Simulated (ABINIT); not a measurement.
**A GW run on TiO2 (Rutile) in ABINIT, with inputs changed**

What do changed inputs do to GW on TiO2 (Rutile)?

Method: LDA and many-body steps on it, plane waves, in ABINIT 10.8.3.

Report form: the programs' logs are mostly left out.

### Step 1. Starting point

The structure is tetragonal, space group P4_2/mnm (No. 136). Conventional cell: a = 4.592 Å, b = 4.592 Å, c = 2.957 Å, α = 90.00°, β = 90.00°, γ = 90.00°. Nearest to Ti lie 6 O at 1.95 to 1.98 Å. Nearest to O lie 3 Ti at 1.95 to 1.98 Å. Farther neighbours and most contacts between anions are not listed.

The cell and positions come from the Crystallography Open Database and are kept as given unless a step says otherwise.

### Step 2. Screening, 4×4×4 mesh, 83 bands, screening to 108.8 eV

This step: ABINIT 10.8.3; RPA screening on LDA, plane waves, norm-conserving pseudopotentials.

The RPA dielectric matrix is built and inverted for each q.

File run.abi:

```
acell 3*1.0 Angstrom
rprim 
  4.592200000000 0.000000000000 0.000000000000
  0.000000000000 4.592200000000 0.000000000000
  0.000000000000 0.000000000000 2.957400000000
ntypat 2
znucl 22 8
natom 6
typat 1 1 2 2 2 2
xred 
  0.000000000000 0.000000000000 0.000000000000
  0.500000000000 0.500000000000 0.500000000000
  0.304960000000 0.304960000000 0.000000000000
  0.195040000000 0.804960000000 0.500000000000
  0.695040000000 0.695040000000 0.000000000000
  0.804960000000 0.195040000000 0.500000000000
pp_dirpath "pseudos"
pseudos "Ti.upf, O.upf"
ecut 38
ngkpt 4 4 4
nshiftk 1
shiftk 0 0 0
kptopt 1
chksymbreak 0
istwfk *1
occopt 1
irdwfk 1
optdriver 3
nband 83
ecuteps 4
inclvkb 2
awtr 1
symchi 1
indata_prefix "in"
outdata_prefix "out"
tmpdata_prefix "tmp"
```

On the command line:

```bash
$ OMP_NUM_THREADS=1 mpirun -n 8 abinit run.abi > log
```

The job ended after 69 s (8 MPI ranks of Arm Neoverse V2, shared host; peak memory 2.9 GiB).

This step gave:

| Property | Result |
| --- | --- |
| ε∞ with local fields, on this mesh, along the program's q direction | 8.950 |
| the same without local fields | 9.322 |
| plasma frequency | 32.58 eV |
| plane waves in the screening matrix | 161 |

Local fields lower ε∞ by 4 %. On a Γ-centred mesh this coarse the value itself is usually too large, while a short band sum pulls it down.

### Step 3. Base

The self-energy is evaluated for the states that the input lists, and the levels follow from it, in one-shot runs by the linearised quasiparticle equation.

This step: G0W0 on LDA, plane waves, norm-conserving pseudopotentials.

run.abi: that of step 2 with these lines changed.

```diff
@@ -27,8 +27,15 @@
 irdwfk 1
-optdriver 3
+optdriver 4
 nband 83
+gwcalctyp 0
+ecutsigx 38
+symsigma 1
+nkptgw 1
+kptgw 
+  0.0000000000 0.0000000000 0.0000000000
+bdgw 
+  22 26
 ecuteps 4
-inclvkb 2
-awtr 1
-symchi 1
+irdscr 1
+ppmodel 1
 indata_prefix "in"
```

The job ended after 3.8 s (8 MPI ranks; peak memory 1.5 GiB; 29 s of CPU time).

This step gave:

```
G0W0 gap on the points computed              : 3.474 eV
starting gap on the mesh                     : 1.836 eV
k of the valence top                         : 0, 0, 0
k of the conduction bottom                   : 0, 0, 0
Z at the valence top                         : 0.764
Z at the conduction bottom                   : 0.781
least direct G0W0 gap on the computed points : 3.474 eV
```

The gap on the mesh goes from 1.84 eV to 3.47 eV, a correction of +1.64 eV.

### Step 4. Broadening of the poles

run.abi: that of step 3 with these lines changed.

```diff
@@ -40,2 +40,3 @@
 ppmodel 1
+zcut 0.01 eV
 indata_prefix "in"
```

Run time: 3.8 s. Hardware: 8 MPI ranks; peak memory 1.5 GiB; 29 s of CPU time.

This step gave:

* G0W0 gap on the points computed: 3.474 eV
* starting gap on the mesh: 1.836 eV
* k of the valence top: 0, 0, 0
* k of the conduction bottom: 0, 0, 0
* Z at the valence top: 0.764
* Z at the conduction bottom: 0.781
* least direct G0W0 gap on the computed points: 3.474 eV

Against G0W0 in ABINIT (4×4×4 mesh, 83 bands, screening to 108.8 eV, Godby-Needs plasmon pole), the gap moves by +0.000 eV.

### Step 5. Smaller part of the screening matrix

run.abi: that of step 4 with these lines changed.

```diff
@@ -37,6 +37,5 @@
   22 26
-ecuteps 4
+ecuteps 1
 irdscr 1
 ppmodel 1
-zcut 0.01 eV
 indata_prefix "in"
```

The job ended after 2.7 s (8 MPI ranks; peak memory 0.19 GiB).

This step gave:

```yaml
g0w0_gap_on_the_points_computed: 5.100 eV
starting_gap_on_the_mesh: 1.836 eV
k_of_the_valence_top: 0, 0, 0
k_of_the_conduction_bottom: 0, 0, 0
z_at_the_valence_top: 0.819
z_at_the_conduction_bottom: 0.812
least_direct_g0w0_gap_on_the_computed_points: 5.100 eV
```

### Step 6. Scissors in G

run.abi: that of step 5 with these lines changed.

```diff
@@ -37,5 +37,6 @@
   22 26
-ecuteps 1
+ecuteps 4
 irdscr 1
 ppmodel 1
+mbpt_sciss 0.5 eV
 indata_prefix "in"
```

It took 3.8 s on 8 MPI ranks; peak memory 1.5 GiB.

This step gave:

| Quantity | Value |
| --- | --- |
| G0W0 gap on the points computed | 3.552 eV |
| starting gap on the mesh | 1.836 eV |
| k of the valence top | 0, 0, 0 |
| k of the conduction bottom | 0, 0, 0 |
| Z at the valence top | 0.765 |
| Z at the conduction bottom | 0.782 |
| least direct G0W0 gap on the computed points | 3.552 eV |

### Step 7. Exchange cutoff

run.abi: that of step 6 with these lines changed.

```diff
@@ -30,3 +30,3 @@
 gwcalctyp 0
-ecutsigx 38
+ecutsigx 5.7
 symsigma 1
@@ -40,3 +40,2 @@
 ppmodel 1
-mbpt_sciss 0.5 eV
 indata_prefix "in"
```

Wall time 3.6 s (8 MPI ranks); peak memory 1.4 GiB.

This step gave:

```
G0W0 gap on the points computed              : 4.122 eV
starting gap on the mesh                     : 1.836 eV
k of the valence top                         : 0, 0, 0
k of the conduction bottom                   : 0, 0, 0
Z at the valence top                         : 0.764
Z at the conduction bottom                   : 0.781
least direct G0W0 gap on the computed points : 4.122 eV
```

### Step 8. Another k mesh than the file's

run.abi: that of step 7 with these lines changed.

```diff
@@ -19,3 +19,3 @@
 ecut 38
-ngkpt 4 4 4
+ngkpt 5 5 5
 nshiftk 1
@@ -30,3 +30,3 @@
 gwcalctyp 0
-ecutsigx 5.7
+ecutsigx 38
 symsigma 1
```

Wall time 1.7 s (8 MPI ranks); peak memory 0.06 GiB.

The run stopped with an error after 1.7 s.

The program's words: hdr%kptrlatt_orig: [4, 0, 0, 0, 4, 0, 0, 0, 4] dtset%kptrlatt_orig: [5, 0, 0, 0, 5, 0, 0, 0, 5]

The fault put into this input: another k mesh than the file's.

### Step 9. A keyword of another program

run.abi: that of step 8 with these lines changed.

```diff
@@ -19,3 +19,3 @@
 ecut 38
-ngkpt 5 5 5
+ngkpt 4 4 4
 nshiftk 1
@@ -40,2 +40,3 @@
 ppmodel 1
+ENCUTGW 100
 indata_prefix "in"
```

Run time: 0.7 s. Hardware: 8 MPI ranks; peak memory 0.05 GiB.

The run stopped with an error after 0.7 s.

The program's words: Found token: `ENCUTGW` in the input file. This name is not one of the registered input variable names (see Action: check your input file. Perhaps you mistyped the input variable, or specified "img", although this was not permitted for this input variable.

The fault put into this input: a keyword of another program.

### Step 10. The runs together

Times are wall times on 8 MPI ranks of Arm Neoverse V2, shared host, good to a factor of about two. A run's time includes the screening step that it read.

```csv
run,mesh,bands,screening cutoff (eV),DFT gap (eV),gap on the mesh (eV),direct (eV),ε∞ used,time
base,4×4×4,83,108.8,1.836,3.474,3.474,8.95,73 s
broadening of the poles,4×4×4,83,108.8,1.836,3.474,3.474,8.95,73 s
smaller part of the screening matrix,4×4×4,83,27.2,1.836,5.100,5.100,8.95,72 s
scissors in G,4×4×4,83,108.8,1.836,3.552,3.552,8.95,73 s
exchange cutoff,4×4×4,83,108.8,1.836,4.122,4.122,8.95,73 s
```

### Step 11. What came out

| Quantity | Value |
| --- | --- |
| base | 3.474 eV |
| broadening of the poles | 3.474 eV |
| smaller part of the screening matrix | 5.100 eV |
| scissors in G | 3.552 eV |
| exchange cutoff | 4.122 eV |
| known limits | not at the basis limit; coarse k mesh |

**Reading.** Broadening of the poles: no change against base (keys changed: zcut). Smaller part of the screening matrix: +1.626 eV against base (keys changed: ecuteps). Scissors in G: +0.078 eV against base (keys changed: mbpt_sciss). Exchange cutoff: +0.648 eV against base (keys changed: ecutsigx). Bands and cutoff are finite, so the gap is not at the basis limit. The miss can reach some tenths of an eV and take either sign; the mesh is an error of its own. In the G0W0 runs levels were corrected at 1 k point alone, so a gap called «on the mesh» is the least over those, and an edge elsewhere would be missed. The 4×4×4 mesh is coarse for this cell, which bears on the long-range parts of exchange and screening.

[Paths, hosts, dates, memory and timing lines, banners, echoed tables and standing remarks are left out of the program output.]

[Logs are printed without paths, hosts, clocks, repeated set-up lines and the standing remarks that a program may print on its own settings, such as how far it seeks lower states.]

[Runs of the session that timed out or met a known fault of the program may be left out.]

[Hosts, paths, dates, database ids (printed as entryN), source tags and the programs' standing remarks are cut or masked in the printed files.]

[G0W0 gaps are taken among the corrected bands and points alone; a level outside them can change the order at an edge.]

[Where the unnamed code stands beside ABINIT at settings called matched, ABINIT's density can come from a denser mesh and the files from another edition; pairs whose starting gaps differed by over 0.03 eV were left out, so agreement reads better than it is.]
